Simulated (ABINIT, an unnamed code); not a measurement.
# Quasiparticle gap of H (Cmce) in ABINIT, part 2 of 3

Wanted: ground state, empty states, screening and self-energy for H (Cmce).

ABINIT 10.8.3.22 (patched build); PBEsol and many-body steps on it, plane waves. Known limits of the many-body steps: not at the basis limit; coarse k mesh.

So far. Step 2 (Ground state): The gap is indirect, with the least direct gap 0.62 eV higher.

### 3. Bands along the symmetry lines

Level of this step: DFT, PBEsol, plane waves, norm-conserving pseudopotentials (ABINIT).

Levels along a band path, at the cheap level, show where the edges lie and whether the meshes to come will hold them.

The input, run.abi:

```
acell 3*1.0 Angstrom
rprim 
  2.623481379900 -2.566904816800 0.000000000000
  2.623481379900 2.566904816800 0.000000000000
  0.000000000000 0.000000000000 4.141818000000
ntypat 1
znucl 1
natom 4
typat 1 1 1 1
xred 
  0.953295630000 0.046704370000 0.068508890000
  0.453295630000 0.546704370000 0.431491110000
  0.546704370000 0.453295630000 0.568508890000
  0.046704370000 0.953295630000 0.931491110000
pp_dirpath "pseudos"
pseudos "H.upf"
ecut 32
iscf -2
irdden 1
kptopt 0
nkpt 92
kpt 
  0.00000000 0.00000000 0.00000000
  0.06250000 0.06250000 0.00000000
  0.12500000 0.12500000 0.00000000
  0.18750000 0.18750000 0.00000000
  0.25000000 0.25000000 0.00000000
  0.31250000 0.31250000 0.00000000
  0.37500000 0.37500000 0.00000000
  0.43750000 0.43750000 0.00000000
  0.50000000 0.50000000 0.00000000
  0.49866669 0.50133331 0.00000000
  0.49733339 0.50266661 0.00000000
  0.49600008 0.50399992 0.00000000
  0.49466677 0.50533323 0.00000000
  0.49333346 0.50666654 0.00000000
  0.49200015 0.50799985 0.00000000
  0.49066685 0.50933315 0.00000000
  0.48933354 0.51066646 0.00000000
  -0.48933354 0.48933354 0.00000000
  -0.42816685 0.42816685 0.00000000
  -0.36700015 0.36700015 0.00000000
  -0.30583346 0.30583346 0.00000000
  -0.24466677 0.24466677 0.00000000
  -0.18350008 0.18350008 0.00000000
  -0.12233339 0.12233339 0.00000000
  -0.06116669 0.06116669 0.00000000
  0.00000000 0.00000000 0.00000000
  0.00000000 0.00000000 0.06250000
  0.00000000 0.00000000 0.12500000
  0.00000000 0.00000000 0.18750000
  0.00000000 0.00000000 0.25000000
  0.00000000 0.00000000 0.31250000
  0.00000000 0.00000000 0.37500000
  0.00000000 0.00000000 0.43750000
  0.00000000 0.00000000 0.50000000
  -0.06116669 0.06116669 0.50000000
  -0.12233339 0.12233339 0.50000000
  -0.18350008 0.18350008 0.50000000
  -0.24466677 0.24466677 0.50000000
  -0.30583346 0.30583346 0.50000000
  -0.36700015 0.36700015 0.50000000
  -0.42816685 0.42816685 0.50000000
  -0.48933354 0.48933354 0.50000000
  0.48933354 0.51066646 0.50000000
  0.49066685 0.50933315 0.50000000
  0.49200015 0.50799985 0.50000000
  0.49333346 0.50666654 0.50000000
  0.49466677 0.50533323 0.50000000
  0.49600008 0.50399992 0.50000000
  0.49733339 0.50266661 0.50000000
  0.49866669 0.50133331 0.50000000
  0.50000000 0.50000000 0.50000000
  0.50000000 0.50000000 0.43750000
  0.50000000 0.50000000 0.37500000
  0.50000000 0.50000000 0.31250000
  0.50000000 0.50000000 0.25000000
  0.50000000 0.50000000 0.18750000
  0.50000000 0.50000000 0.12500000
  0.50000000 0.50000000 0.06250000
  0.50000000 0.50000000 0.00000000
  0.00000000 0.00000000 0.00000000
  0.00000000 0.06250000 0.00000000
  0.00000000 0.12500000 0.00000000
  0.00000000 0.18750000 0.00000000
  0.00000000 0.25000000 0.00000000
  0.00000000 0.31250000 0.00000000
  0.00000000 0.37500000 0.00000000
  0.00000000 0.43750000 0.00000000
  0.00000000 0.50000000 0.00000000
  0.00000000 0.50000000 0.06250000
  0.00000000 0.50000000 0.12500000
  0.00000000 0.50000000 0.18750000
  0.00000000 0.50000000 0.25000000
  0.00000000 0.50000000 0.31250000
  0.00000000 0.50000000 0.37500000
  0.00000000 0.50000000 0.43750000
  0.00000000 0.50000000 0.50000000
  0.00000000 0.43750000 0.50000000
  0.00000000 0.37500000 0.50000000
  0.00000000 0.31250000 0.50000000
  0.00000000 0.25000000 0.50000000
  0.00000000 0.18750000 0.50000000
  0.00000000 0.12500000 0.50000000
  0.00000000 0.06250000 0.50000000
  0.00000000 0.00000000 0.50000000
  0.06250000 0.06250000 0.50000000
  0.12500000 0.12500000 0.50000000
  0.18750000 0.18750000 0.50000000
  0.25000000 0.25000000 0.50000000
  0.31250000 0.31250000 0.50000000
  0.37500000 0.37500000 0.50000000
  0.43750000 0.43750000 0.50000000
  0.50000000 0.50000000 0.50000000
istwfk *1
nband 9
nbdbuf 2
tolwfr 1e-08
nstep 40
prtwf 0
prtvol 0
indata_prefix "in"
outdata_prefix "out"
tmpdata_prefix "tmp"
```

Command:

```sh
abinit run.abi > log
```

Numbers of over 12 decimals in the logs are rounded to 6 here.

Log:

```text
.Version 10.8.3.22 of ABINIT. v10.8.2 released Aug 2026.

 Symmetries : space group Cm c a (# 64); Bravais oC (1-face-center ortho.)
[... echo of the input left out ...]
== DATASET  1 ==================================================================
-   mpi_nproc: 1, omp_nthreads: -1 (-1 if OMP is not activated)

--- !DatasetInfo
iteration_state: {dtset: 1, }
dimensions: {natom: 4, nkpt: 92, mband: 9, nsppol: 1, nspinor: 1, nspden: 1, mpw: 3304, }
cutoff_energies: {ecut:  32.0, pawecutdg:  -1.0, }
electrons: {nelect:   4.00000000E+00, charge:   0.00000000E+00, occopt:   1.00000000E+00, tsmear:   1.00000000E-02, }

 Real(R)+Recip(G) space primitive vectors, cartesian coordinates (Bohr,Bohr^-1):
 R(1)=  4.9576613 -4.8507471  0.0000000  G(1)=  0.1008540 -0.1030769  0.0000000
 R(2)=  4.9576613  4.8507471  0.0000000  G(2)=  0.1008540  0.1030769  0.0000000
 R(3)=  0.0000000  0.0000000  7.8269017  G(3)=  0.0000000  0.0000000  0.1277645
 Unit cell volume ucvol=  3.7644832E+02 bohr^3
 Angles (23,13,12)=  9.00000000E+01  9.00000000E+01  8.87509716E+01 degrees

 getcut: wavevector=  0.0000  0.0000  0.0000  ngfft=  36  36  40
         ecut(hartree)=     32.000   => boxcut(ratio)=   2.00692

--- Pseudopotential description ------------------------------------------------
- H Generated using ONCVPSP code by D. R. Hamann
-  1.00000   1.00000  180301                  znucl, zion, pspdat
12 -116133 1 -1 1180                          pspcod,pspxc,lmax,lloc,mmax
     nproj     2     1
  pspatm : epsatm=    0.35585368
         --- l  ekb(1:nproj) -->
             0   -1.674911   -0.523609
             1   -0.494138
 pspatm: atomic psp has been read  and splines computed

--------------------------------------------------------------------------------

================================================================================
 prteigrs : about to open file out_EIG
 Non-SCF case, kpt    1 (  0.00000  0.00000  0.00000), residuals and eigenvalues=
  9.50E-09  2.22E-09  1.65E-09  8.87E-09  2.98E-09  3.28E-09  3.64E-09  2.86E-09
  1.72E-05
 -3.7352E-01 -3.0669E-01  1.0854E-01  1.5654E-01  1.7345E-01  2.5001E-01
  2.6008E-01  3.1380E-01  3.8995E-01
 Non-SCF case, kpt    2 (  0.06250  0.06250  0.00000), residuals and eigenvalues=
  3.17E-09  2.11E-09  3.01E-09  6.22E-09  2.34E-09  3.07E-09  5.92E-09  3.78E-09
  3.41E-06
 -3.7206E-01 -3.0727E-01  1.1116E-01  1.5279E-01  1.6182E-01  2.2849E-01
  2.9054E-01  3.2629E-01  3.8776E-01
 Non-SCF case, kpt    3 (  0.12500  0.12500  0.00000), residuals and eigenvalues=
  2.75E-09  1.74E-09  4.58E-10  8.04E-10  2.38E-09  5.74E-09  8.62E-09  5.78E-09
  3.19E-05
 -3.6782E-01 -3.0893E-01  1.1895E-01  1.3695E-01  1.4255E-01  2.1173E-01
[...]
Non-SCF case, kpt   91 (  0.43750  0.43750  0.50000), residuals and eigenvalues=
[...]
-3.2228E-01 -3.2228E-01  8.8120E-02  8.8120E-02  1.4135E-01  1.4135E-01
[...]
Non-SCF case, kpt   92 (  0.50000  0.50000  0.50000), residuals and eigenvalues=
[...]
-3.2162E-01 -3.2162E-01  9.4509E-02  9.4509E-02  1.5145E-01  1.5145E-01
[...]
--- !ResultsGS
iteration_state: {dtset: 1, }
comment   : Summary of ground state results
lattice_vectors:
- [  4.9576613,  -4.8507471,   0.0000000, ]
- [  4.9576613,   4.8507471,   0.0000000, ]
- [  0.0000000,   0.0000000,   7.8269017, ]
lattice_lengths: [   6.93600,    6.93600,    7.82690, ]
lattice_angles: [ 90.000,  90.000,  88.751, ] # degrees, (23, 13, 12)
lattice_volume:   3.7644832E+02
convergence: {deltae:  0.000E+00, res2:  0.000E+00, residm:  9.987E-09, diffor:  0.000E+00, }
etotal    :  -2.29519204E+00
entropy   :   0.00000000E+00
fermie    :  -3.06689192E-01
cartesian_stress_tensor: null
pressure_GPa: null
xred      :
- [  9.5330E-01,   4.6704E-02,   6.8509E-02,  H]
- [  4.5330E-01,   5.4670E-01,   4.3149E-01,  H]
- [  5.4670E-01,   4.5330E-01,   5.6851E-01,  H]
- [  4.6704E-02,   9.5330E-01,   9.3149E-01,  H]
cartesian_forces: null
force_length_stats: {min: null, max: null, mean: null, }

 Integrated electronic density in atomic spheres:
 ------------------------------------------------
 Atom  Sphere_radius  Integrated_density
[...]
================================================================================

 ----iterations are completed or convergence reached----

 Mean square residual over all n,k,spin=   33.452E-10; max=  99.872E-10
 reduced coordinates (array xred) for    4 atoms
[...]
0.546704370000      0.453295630000      0.568508890000
       0.046704370000      0.953295630000      0.931491110000

 cartesian coordinates (angstrom) at end:
    1      2.623481    -2.327133     0.283751
    2      2.623481     0.239771     1.787158
    3      2.623481    -0.239771     2.354660
    4      2.623481     2.327133     3.858067
 length scales=  1.889726125908  1.889726125908  1.889726125908 bohr
              =  1.000000000000  1.000000000000  1.000000000000 angstroms
 prteigrs : about to open file out_EIG
 Eigenvalues (hartree) for nkpt=  92  k points:
 kpt#   1, nband=  9, wtk=  1.00000, kpt=  0.0000  0.0000  0.0000 (reduced coord)
[...]
kpt#   2, nband=  9, wtk=  1.00000, kpt=  0.0625  0.0625  0.0000 (reduced coord)
[...]
kpt#   3, nband=  9, wtk=  1.00000, kpt=  0.1250  0.1250  0.0000 (reduced coord)
[...]
kpt#  91, nband=  9, wtk=  1.00000, kpt=  0.4375  0.4375  0.5000 (reduced coord)
  -0.32228   -0.32228    0.08812    0.08812    0.14135    0.14135    0.18516    0.18516
   0.54036
 kpt#  92, nband=  9, wtk=  1.00000, kpt=  0.5000  0.5000  0.5000 (reduced coord)
  -0.32162   -0.32162    0.09451    0.09451    0.15145    0.15145    0.15764    0.15764
   0.55289

== END DATASET(S) ==============================================================
================================================================================

 -outvars: echo values of variables after computation  --------
            nband           9
             nkpt          92
          spgroup          64
 [... the other variables as echoed above ...]

 Calculation completed.
```

Numbers from this step:

```
gap                        : 9.148 eV
k of the valence top       : 0, 0, 0
k of the conduction bottom : 0, 0.5, 0.5
least direct gap           : 9.771 eV
```

The gap is 9.148 eV, as in the run before at this level.

The electronic bands at the labelled points (eV, zero at the top of the highest filled band; v1 is the highest filled band, c1 the lowest empty one):

```tsv
point	v2	v1	c1	c2	c3	c4
Γ	-1.82	0.00	11.30	12.61	13.07	15.15
halfway	-1.26	-0.21	10.70	11.40	12.39	13.93
Y	-0.59	-0.42	9.48	10.30	14.10	15.38
halfway	-0.59	-0.42	9.48	10.30	14.10	15.38
F0	-0.59	-0.42	9.48	10.31	14.09	15.38
jump to Δ0	-0.59	-0.42	9.48	10.31	14.09	15.38
halfway	-1.21	-0.29	10.66	11.76	12.80	13.05
Γ	-1.82	0.00	11.30	12.61	13.07	15.15
halfway	-1.56	-0.26	10.54	11.45	13.99	15.67
Z	-0.91	-0.91	10.42	10.42	15.55	15.55
halfway	-0.65	-0.65	9.75	9.75	13.91	13.91
B0	-0.41	-0.41	10.90	10.90	12.47	12.47
jump to G0	-0.41	-0.41	10.90	10.90	12.47	12.47
halfway	-0.41	-0.41	10.91	10.91	12.47	12.47
T	-0.41	-0.41	10.92	10.92	12.47	12.47
halfway	-0.52	-0.39	9.92	10.85	12.21	13.09
Y	-0.59	-0.42	9.48	10.30	14.10	15.38
jump to Γ	-1.82	0.00	11.30	12.61	13.07	15.15
halfway	-1.50	-0.17	11.35	11.57	12.39	14.59
S	-0.76	-0.76	10.73	10.73	13.82	13.82
halfway	-0.70	-0.70	9.81	9.81	14.74	14.74
R	-0.62	-0.62	9.15	9.15	15.85	15.85
halfway	-0.77	-0.77	9.79	9.79	15.36	15.36
Z	-0.91	-0.91	10.42	10.42	15.55	15.55
halfway	-0.65	-0.65	10.04	10.04	13.12	13.12
T	-0.41	-0.41	10.92	10.92	12.47	12.47
```

The electronic bands as a text plot (rows in eV, shown from -1.8 to 12.6 only; labels by their first letter):

```
   12.3 |++ +        +++++         +++ +  +++                 +++
   11.7 | ++        +     +          ++     +
   11.1 |+ +++     + +++++ +        ++++  ++++
   10.5 |   + +++++++     +++++    + +  ++    +++       +++    ++
    9.9 |    ++   +            ++++   ++         +    ++   ++++
    9.3 |      +++                      ++        ++++
    8.7 |
    8.1 |
    7.5 |
    6.9 |
    6.3 |
    5.7 |
    5.1 |
    4.5 |
    3.9 |
    3.3 |
    2.7 |
    2.1 |
    1.5 |
    0.9 |
    0.3 |               *                 *
   -0.3 |*************** ***     ********* ****               ***
   -0.9 |    ***  ***       *****            *****************
   -1.5 |****        *******              ***
         Γ     F|Δ      Γ    Z     BTG  Y|Γ    S   R     Z      T
```

### 4. Empty states on the mesh, 4×4×2 mesh, 100 bands

The sums over transitions need many empty states on a uniform mesh; this step solves for them.

The input, run.abi:

```
acell 3*1.0 Angstrom
rprim 
  2.623481379900 -2.566904816800 0.000000000000
  2.623481379900 2.566904816800 0.000000000000
  0.000000000000 0.000000000000 4.141818000000
ntypat 1
znucl 1
natom 4
typat 1 1 1 1
xred 
  0.953295630000 0.046704370000 0.068508890000
  0.453295630000 0.546704370000 0.431491110000
  0.546704370000 0.453295630000 0.568508890000
  0.046704370000 0.953295630000 0.931491110000
pp_dirpath "pseudos"
pseudos "H.upf"
ecut 32
ngkpt 4 4 2
nshiftk 1
shiftk 0 0 0
kptopt 1
chksymbreak 0
iscf -2
irdden 1
istwfk *1
nband 100
nbdbuf 8
tolwfr 1e-09
nstep 60
prtvol 0
indata_prefix "in"
outdata_prefix "out"
tmpdata_prefix "tmp"
```

Command:

```sh
abinit run.abi > log
```

Log:

```text
.Version 10.8.3.22 of ABINIT. v10.8.2 released Aug 2026.

 Symmetries : space group Cm c a (# 64); Bravais oC (1-face-center ortho.)
[... echo of the input left out ...]
== DATASET  1 ==================================================================
-   mpi_nproc: 1, omp_nthreads: -1 (-1 if OMP is not activated)

--- !DatasetInfo
iteration_state: {dtset: 1, }
dimensions: {natom: 4, nkpt: 14, mband: 100, nsppol: 1, nspinor: 1, nspden: 1, mpw: 3296, }
cutoff_energies: {ecut:  32.0, pawecutdg:  -1.0, }
electrons: {nelect:   4.00000000E+00, charge:   0.00000000E+00, occopt:   1.00000000E+00, tsmear:   1.00000000E-02, }

 Real(R)+Recip(G) space primitive vectors, cartesian coordinates (Bohr,Bohr^-1):
 R(1)=  4.9576613 -4.8507471  0.0000000  G(1)=  0.1008540 -0.1030769  0.0000000
 R(2)=  4.9576613  4.8507471  0.0000000  G(2)=  0.1008540  0.1030769  0.0000000
 R(3)=  0.0000000  0.0000000  7.8269017  G(3)=  0.0000000  0.0000000  0.1277645
 Unit cell volume ucvol=  3.7644832E+02 bohr^3
 Angles (23,13,12)=  9.00000000E+01  9.00000000E+01  8.87509716E+01 degrees

 getcut: wavevector=  0.0000  0.0000  0.0000  ngfft=  36  36  40
         ecut(hartree)=     32.000   => boxcut(ratio)=   2.00692

--- Pseudopotential description ------------------------------------------------
- H Generated using ONCVPSP code by D. R. Hamann
-  1.00000   1.00000  180301                  znucl, zion, pspdat
12 -116133 1 -1 1180                          pspcod,pspxc,lmax,lloc,mmax
     nproj     2     1
  pspatm : epsatm=    0.35585368
         --- l  ekb(1:nproj) -->
             0   -1.674911   -0.523609
             1   -0.494138
 pspatm: atomic psp has been read  and splines computed

--------------------------------------------------------------------------------

================================================================================
 prteigrs : about to open file out_EIG
 Non-SCF case, kpt    1 (  0.00000  0.00000  0.00000), residuals and eigenvalues=
  1.54E-11  2.80E-11  1.06E-11  1.24E-11  1.47E-11  9.39E-10  9.10E-10  2.98E-10
  1.30E-11  2.09E-11  7.76E-12  9.83E-10  5.57E-10  8.37E-12  6.00E-12  8.38E-12
  9.00E-10  9.70E-10  8.14E-10  8.19E-12  1.16E-11  9.49E-10  8.18E-10  7.80E-12
[...]
2.37E-06  2.94E-05  3.53E-05  3.84E-04
 -3.7352E-01 -3.0669E-01  1.0854E-01  1.5654E-01  1.7345E-01  2.5001E-01
  2.6008E-01  3.1380E-01  3.8994E-01  4.1895E-01  4.9576E-01  5.7412E-01
  5.9870E-01  6.2612E-01  6.4556E-01  6.6672E-01  6.9137E-01  6.9700E-01
[...]
2.7277E+00  2.7314E+00  2.7528E+00  2.7598E+00  2.7644E+00  2.7648E+00
  2.7650E+00  2.9318E+00  2.9430E+00  2.9715E+00  2.9741E+00  3.0165E+00
  3.0327E+00  3.0357E+00  3.0415E+00  3.0827E+00
 prteigrs : prtvol=0 or 1, do not print more k-points.

--- !ResultsGS
iteration_state: {dtset: 1, }
comment   : Summary of ground state results
lattice_vectors:
- [  4.9576613,  -4.8507471,   0.0000000, ]
- [  4.9576613,   4.8507471,   0.0000000, ]
- [  0.0000000,   0.0000000,   7.8269017, ]
lattice_lengths: [   6.93600,    6.93600,    7.82690, ]
lattice_angles: [ 90.000,  90.000,  88.751, ] # degrees, (23, 13, 12)
lattice_volume:   3.7644832E+02
convergence: {deltae:  0.000E+00, res2:  0.000E+00, residm:  9.994E-10, diffor:  0.000E+00, }
etotal    :  -2.29519204E+00
entropy   :   0.00000000E+00
fermie    :  -3.06689192E-01
cartesian_stress_tensor: null
pressure_GPa: null
xred      :
- [  9.5330E-01,   4.6704E-02,   6.8509E-02,  H]
- [  4.5330E-01,   5.4670E-01,   4.3149E-01,  H]
- [  5.4670E-01,   4.5330E-01,   5.6851E-01,  H]
- [  4.6704E-02,   9.5330E-01,   9.3149E-01,  H]
cartesian_forces: null
force_length_stats: {min: null, max: null, mean: null, }

 Integrated electronic density in atomic spheres:
 ------------------------------------------------
 Atom  Sphere_radius  Integrated_density
    1        2.00000          1.49183543
    2        2.00000          1.49183543
[...]
================================================================================

 ----iterations are completed or convergence reached----

 Mean square residual over all n,k,spin=   26.716E-11; max=  99.941E-11
 reduced coordinates (array xred) for    4 atoms
[...]
0.546704370000      0.453295630000      0.568508890000
       0.046704370000      0.953295630000      0.931491110000

 cartesian coordinates (angstrom) at end:
    1      2.623481    -2.327133     0.283751
    2      2.623481     0.239771     1.787158
    3      2.623481    -0.239771     2.354660
    4      2.623481     2.327133     3.858067
 length scales=  1.889726125908  1.889726125908  1.889726125908 bohr
              =  1.000000000000  1.000000000000  1.000000000000 angstroms
 prteigrs : about to open file out_EIG
 Eigenvalues (hartree) for nkpt=  14  k points:
 kpt#   1, nband=100, wtk=  0.03125, kpt=  0.0000  0.0000  0.0000 (reduced coord)
[...]
2.30167    2.64961    2.67612    2.69557    2.72770    2.73142    2.75282    2.75976
   2.76439    2.76479    2.76503    2.93181    2.94303    2.97151    2.97408    3.01650
   3.03267    3.03570    3.04147    3.08274
 prteigrs : prtvol=0 or 1, do not print more k-points.

== END DATASET(S) ==============================================================
================================================================================

 -outvars: echo values of variables after computation  --------
            nband         100
             nkpt          14
          spgroup          64
 [... the other variables as echoed above ...]

 Calculation completed.
```

This step gave:

* gap: 9.148 eV
* k of the valence top: 0, 0, 0
* k of the conduction bottom: 0.5, 0, 0.5
* least direct gap: 9.771 eV
* k points computed: 14
* lowest point of the top converged band, above the valence top: 80.5990 eV

On this mesh the gap is 9.148 eV.

(Part 2 of 3 ends here.)

[Paths, hosts, dates, memory and timing lines, banners, echoed tables and standing remarks are left out of the program output.]

[Logs are printed without paths, hosts, clocks, repeated set-up lines and the standing remarks that a program may print on its own settings, such as how far it seeks lower states.]

[Runs of the session that timed out or met a known fault of the program may be left out.]

[Hosts, paths, dates, database ids (printed as entryN), source tags and the programs' standing remarks are cut or masked in the printed files.]

[G0W0 gaps are taken among the corrected bands and points alone; a level outside them can change the order at an edge.]

[Where the unnamed code stands beside ABINIT at settings called matched, ABINIT's density can come from a denser mesh and the files from another edition; pairs whose starting gaps differed by over 0.03 eV were left out, so agreement reads better than it is.]
